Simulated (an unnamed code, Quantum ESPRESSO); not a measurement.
# YHg (Pm-3m): faulty phonon inputs

Aim: a sound run on YHg (Pm-3m), then inputs with one fault each.

Main program and level: Quantum ESPRESSO 7.5; DFT LDA, scalar-relativistic, plane waves, PseudoDojo norm-conserving pseudopotentials.

### Step 1. Set-up

Symmetry: Pm-3m, No. 221, cubic system. The conventional cell has a = 3.624 Å, b = 3.624 Å, c = 3.624 Å, α = 90.00°, β = 90.00°, γ = 90.00°. Nearest to Y lie 8 Hg at 3.14 Å. Nearest to Hg lie 8 Y at 3.14 Å. Farther neighbours are not listed.

### Step 2. Self-consistent run for the response

Perturbation theory inherits every error of the wavefunctions, so the threshold is set near the limit of the arithmetic. Occupations are smeared.

The input, scf.in:

```
 &control
    calculation='scf',
    prefix='x',
    outdir='./tmp',
    pseudo_dir='./pseudo',
    tprnfor=.true.,
    tstress=.true.,
 /
 &system
    ibrav=1,
    celldm(1)=6.84782435,
    nat=2,
    ntyp=2,
    ecutwfc=72.0,
    occupations='smearing',
    smearing='mv',
    degauss=0.02,
 /
 &electrons
    conv_thr=1.0d-12,
    mixing_beta=0.7,
    electron_maxstep=100,
 /
ATOMIC_SPECIES
 Y      88.9058  Y.upf
 Hg    200.5920  Hg.upf
ATOMIC_POSITIONS crystal
 Y      0.500000000   0.500000000   0.500000000
 Hg     0.000000000   0.000000000   0.000000000
K_POINTS automatic
 8 8 8 0 0 0
```

Launch:

```bash
$ OMP_NUM_THREADS=1 mpirun -n 4 pw.x -nk 4 -in scf.in > scf.out
```

What it wrote:

```text
[banners, grids, parts of the stress and lines that vanish by symmetry left out]
Program PWSCF v.7.5
     bravais-lattice index     =            1
     lattice parameter (alat)  =       6.8478  a.u.
[...]
kinetic-energy cutoff     =      72.0000  Ry
     charge density cutoff     =     288.0000  Ry
     scf convergence threshold =      1.0E-12
[...]
Exchange-correlation= SLA  PW   NOGX NOGC
                           (   1   4   0   0   0   0   0)
[...]
48 Sym. Ops., with inversion, found
[...]
number of k points=    35  Marzari-Vanderbilt smearing, width (Ry)=  0.0200
[...]
End of self-consistent calculation
[...]
the Fermi energy is    14.5196 ev
!    total energy              =    -415.25260491 Ry
[...]
convergence has been achieved in  12 iterations
[...]
atom    1 type  1   force =     0.00000000    0.00000000    0.00000000
     atom    2 type  2   force =     0.00000000    0.00000000    0.00000000
     Total force =     0.000000     Total SCF correction =     0.000000
[...]
total   stress  (Ry/bohr**3)                   (kbar)     P=       -0.08
[...]
XML data file, charge density, pseudopotentials, collected wavefunctions

   JOB DONE.
```

Wall time 12 s (4 MPI ranks of Arm Neoverse V1, shared host); 47 s of CPU time.

Read from the output:

| Property | Result |
| --- | --- |
| volume per atom | 23.79 Å³ |
| pressure | -0.008 GPa |
| gap on the k-mesh | 0 eV |

The cell stands at -0.008 GPa, close enough for phonons.

### Step 3. Zone-centre response

At q = 0 one unit cell holds all displacements; symmetry groups them into irreducible representations that are solved one by one. With smeared occupations no response to a homogeneous field can be asked.

The input, ph.in:

```
phonons
 &inputph
    prefix='x',
    outdir='./tmp',
    fildyn='g.dyn',
    tr2_ph=1.0d-18,
    alpha_mix(1)=0.4,
    nmix_ph=8,
 /
0.000000000 0.000000000 0.000000000
```

Launch:

```bash
$ OMP_NUM_THREADS=1 mpirun -n 4 ph.x -nk 4 -in ph.in > ph.out
```

What it wrote:

```text
[banners, grids, parts of the stress and lines that vanish by symmetry left out]
[banner, memory and clock lines left out]
Program PHONON v.7.5

     ./tmp/x.save/

     IMPORTANT: XC functional enforced from input :
     Exchange-correlation= PW
                           (   1   4   0   0   0   0   0)
     Any further DFT definition will be discarded
     Please, verify this is what you really want

     G-vector sticks info

     Reading collected, re-writing distributed wavefunctions in ./tmp/

     Number and degeneracy of irreps per q-point
       N         xq(1)         xq(2)         xq(3)   N irreps
       1   0.000000000   0.000000000   0.000000000       2
        3   3

     Calculation of q =    0.0000000   0.0000000   0.0000000

     phonons

     bravais-lattice index     =            1
     lattice parameter (alat)  =       6.8478  a.u.
     unit-cell volume          =     321.1130 (a.u.)^3
     number of atoms/cell      =            2
     number of atomic types    =            2
     kinetic-energy cut-off    =      72.0000  Ry
     charge density cut-off    =     288.0000  Ry
     convergence threshold     =      1.0E-18
     beta                      =       0.4000
     number of iterations used =            8
     Exchange-correlation= PW
                           (   1   4   0   0   0   0   0)

     celldm(1)=    6.84782  celldm(2)=    0.00000  celldm(3)=    0.00000
     celldm(4)=    0.00000  celldm(5)=    0.00000  celldm(6)=    0.00000

     crystal axes: (cart. coord. in units of alat)
               a(1) = (  1.0000  0.0000  0.0000 )
               a(2) = (  0.0000  1.0000  0.0000 )
               a(3) = (  0.0000  0.0000  1.0000 )

     reciprocal axes: (cart. coord. in units 2 pi/alat)
               b(1) = (  1.0000  0.0000  0.0000 )
               b(2) = (  0.0000  1.0000  0.0000 )
               b(3) = (  0.0000  0.0000  1.0000 )

     Atoms inside the unit cell:

     Cartesian axes

     site n.  atom      mass           positions (alat units)
        1  Y      88.9058   tau(    1) = (    0.50000    0.50000    0.50000  )
        2  Hg    200.5920   tau(    2) = (    0.00000    0.00000    0.00000  )

     Computing dynamical matrix for
                    q = (   0.0000000   0.0000000   0.0000000 )

     49 Sym.Ops. (with q -> -q+G )

     G cutoff =  342.0881  (  26745 G-vectors)     FFT grid: ( 40, 40, 40)

     number of k points=    35  Marzari-Vanderbilt smearing, width (Ry)=  0.0200
                       cart. coord. in units 2pi/alat
        k(    1) = (   0.0000000   0.0000000   0.0000000), wk =   0.0039062
        k(    2) = (   0.0000000   0.0000000   0.1250000), wk =   0.0234375
        k(    3) = (   0.0000000   0.0000000   0.2500000), wk =   0.0234375
        [... further k-points left out ...]

     PseudoPot. # 1 for Y  read from file:
     ./pseudo/Y.upf
     Pseudo is Norm-conserving + core correction, Zval = 11.0
     Using radial grid of 1724 points,  6 beta functions with:
                l(1) =   0
                l(2) =   0
                l(3) =   1
                l(4) =   1
                l(5) =   2
                l(6) =   2

     PseudoPot. # 2 for Hg read from file:
     ./pseudo/Hg.upf
     Pseudo is Norm-conserving + core correction, Zval = 20.0
     Using radial grid of 1232 points,  7 beta functions with:
                l(1) =   0
                l(2) =   0
                l(3) =   1
                l(4) =   1
                l(5) =   2
                l(6) =   2
                l(7) =   3

     Mode symmetry, O_h (m-3m)  point group:

     Atomic displacements:
     There are    2 irreducible representations

     Representation     1      3 modes -  To be done

     Representation     2      3 modes -  To be done

     Alpha used in Ewald sum =   2.7000

     Representation #   1 modes #   1   2   3

     Self-consistent Calculation
      thresh= 1.000E-02 alpha_mix =  0.400 |ddv_scf|^2 =  1.163E-05
      thresh= 3.411E-04 alpha_mix =  0.400 |ddv_scf|^2 =  7.750E-08
      thresh= 2.784E-05 alpha_mix =  0.400 |ddv_scf|^2 =  9.734E-09
      thresh= 9.866E-06 alpha_mix =  0.400 |ddv_scf|^2 =  4.225E-10
      thresh= 2.055E-06 alpha_mix =  0.400 |ddv_scf|^2 =  4.453E-12
      thresh= 2.110E-07 alpha_mix =  0.400 |ddv_scf|^2 =  1.392E-13
      thresh= 3.731E-08 alpha_mix =  0.400 |ddv_scf|^2 =  7.309E-15
      thresh= 8.550E-09 alpha_mix =  0.400 |ddv_scf|^2 =  6.000E-17
      thresh= 7.746E-10 alpha_mix =  0.400 |ddv_scf|^2 =  2.664E-18
      thresh= 1.632E-10 alpha_mix =  0.400 |ddv_scf|^2 =  6.457E-20

     End of self-consistent calculation

     Convergence has been achieved

     Representation #   2 modes #   4   5   6

     Self-consistent Calculation
      thresh= 1.000E-02 alpha_mix =  0.400 |ddv_scf|^2 =  1.097E-06
      thresh= 1.047E-04 alpha_mix =  0.400 |ddv_scf|^2 =  3.657E-08
      thresh= 1.912E-05 alpha_mix =  0.400 |ddv_scf|^2 =  2.337E-09
      thresh= 4.834E-06 alpha_mix =  0.400 |ddv_scf|^2 =  1.664E-10
      thresh= 1.290E-06 alpha_mix =  0.400 |ddv_scf|^2 =  1.360E-12
      thresh= 1.166E-07 alpha_mix =  0.400 |ddv_scf|^2 =  3.085E-14
      thresh= 1.757E-08 alpha_mix =  0.400 |ddv_scf|^2 =  1.826E-15
      thresh= 4.273E-09 alpha_mix =  0.400 |ddv_scf|^2 =  1.776E-17
      thresh= 4.214E-10 alpha_mix =  0.400 |ddv_scf|^2 =  4.591E-19

     End of self-consistent calculation

     Convergence has been achieved

     Number of q in the star =    1
     List of q in the star:
          1   0.000000000   0.000000000   0.000000000

     Diagonalizing the dynamical matrix

     q = (    0.000000000   0.000000000   0.000000000 )

 **************************************************************************
     freq (    1) =      -0.014228 [THz] =      -0.474607 [cm-1]
     freq (    2) =      -0.014228 [THz] =      -0.474607 [cm-1]
     freq (    3) =      -0.014228 [THz] =      -0.474607 [cm-1]
     freq (    4) =       3.158409 [THz] =     105.353185 [cm-1]
     freq (    5) =       3.158409 [THz] =     105.353185 [cm-1]
     freq (    6) =       3.158409 [THz] =     105.353185 [cm-1]
 **************************************************************************

     Mode symmetry, O_h (m-3m)  point group:

     freq (   1-   3) =         -0.5  [cm-1]   --> T_1u G_15  G_4- I
     freq (   4-   6) =        105.4  [cm-1]   --> T_1u G_15  G_4- I
```

It took 2.9 min on 4 MPI ranks.

Numbers from this step:

- largest acoustic frequency at the zone centre before the sum rule: -0.47 cm⁻¹
- highest optical zone-centre mode (no LO-TO term): 105.3 cm⁻¹
- lowest optical zone-centre mode: 105.3 cm⁻¹

The acoustic modes at Γ come out as far as 0.5 cm⁻¹ from zero, where they should vanish, a small numerical error.

### Step 4. Zone-centre response: no wavevector line

It starts from a fresh copy of the ground state of step 2.

The input, ph.in:

```
phonons
 &inputph
    prefix='x',
    outdir='./tmp',
    fildyn='b.dyn',
    tr2_ph=1.0d-18,
    alpha_mix(1)=0.4,
    nmix_ph=8,
 /
```

What it wrote:

```text
[banner, memory and clock lines left out]
Program PHONON v.7.5

 %%%%%%%%%%%%%%%%%%%%%%%%%%%%%%%%%%%%%%%%%%%%%%%%%%%%%%%%%%%%%%%%%%%%%%%%%%%%%%
     Error in routine phq_readin (1):
     reading xq
 %%%%%%%%%%%%%%%%%%%%%%%%%%%%%%%%%%%%%%%%%%%%%%%%%%%%%%%%%%%%%%%%%%%%%%%%%%%%%%

     stopping ...
[abort message of the MPI launcher left out]
[abort message of the MPI launcher left out]
```

It took 0.48 s on 4 MPI ranks.

The program refused the input: “Error in routine phq_readin (1): reading xq”.

The fault: no wavevector line.

Without ldisp the wavevector has to follow the namelist.

### Step 5. Linear response at Γ: a misspelt key

A fault is put into the input on purpose.

It starts from a fresh copy of the ground state of step 2.

ph.in, as its differences from that of step 4:

```diff
@@ -8,2 +8,4 @@
     nmix_ph=8,
+    tr2ph=1.0d-14,
  /
+0.000000000 0.000000000 0.000000000
```

What it wrote:

```text
[banner, memory and clock lines left out]
Program PHONON v.7.5

 %%%%%%%%%%%%%%%%%%%%%%%%%%%%%%%%%%%%%%%%%%%%%%%%%%%%%%%%%%%%%%%%%%%%%%%%%%%%%%
     Error in routine  read_namelists (1):
      bad line in namelist &inputph: "    tr2ph=1.0d-14," (error could be in the previous line)
 %%%%%%%%%%%%%%%%%%%%%%%%%%%%%%%%%%%%%%%%%%%%%%%%%%%%%%%%%%%%%%%%%%%%%%%%%%%%%%

     stopping ...
[abort message of the MPI launcher left out]
[abort message of the MPI launcher left out]
```

Wall time 0.48 s (4 MPI ranks).

The program refused the input: “Error in routine read_namelists (1): bad line in namelist &inputph: " tr2ph=1.0d-14," (error could be in the previous line)”.

The fault: a misspelt key.

The parser knows a fixed set of names; the spelling has to be mended.

### Step 6. Results

```yaml
no_wavevector_line_ph_x: refused: Error in routine phq_readin (1): reading xq
a_misspelt_key_ph_x: refused: Error in routine read_namelists (1): bad line in namelist &inputph: " tr2ph=1.0d-14," (error could be in the previous line)
```

**Reading.** An error message ends the chain for no wavevector line and a misspelt key.

[Host names and launcher messages were left out of these logs when they were recorded.]

[Logs are printed without paths, hosts, clocks, repeated set-up lines and the standing remarks that a program may print on its own settings, such as how far it seeks lower states.]

[Hosts, paths, dates, database ids (printed as entryN), source tags and the programs' standing remarks are cut or masked in the printed files.]
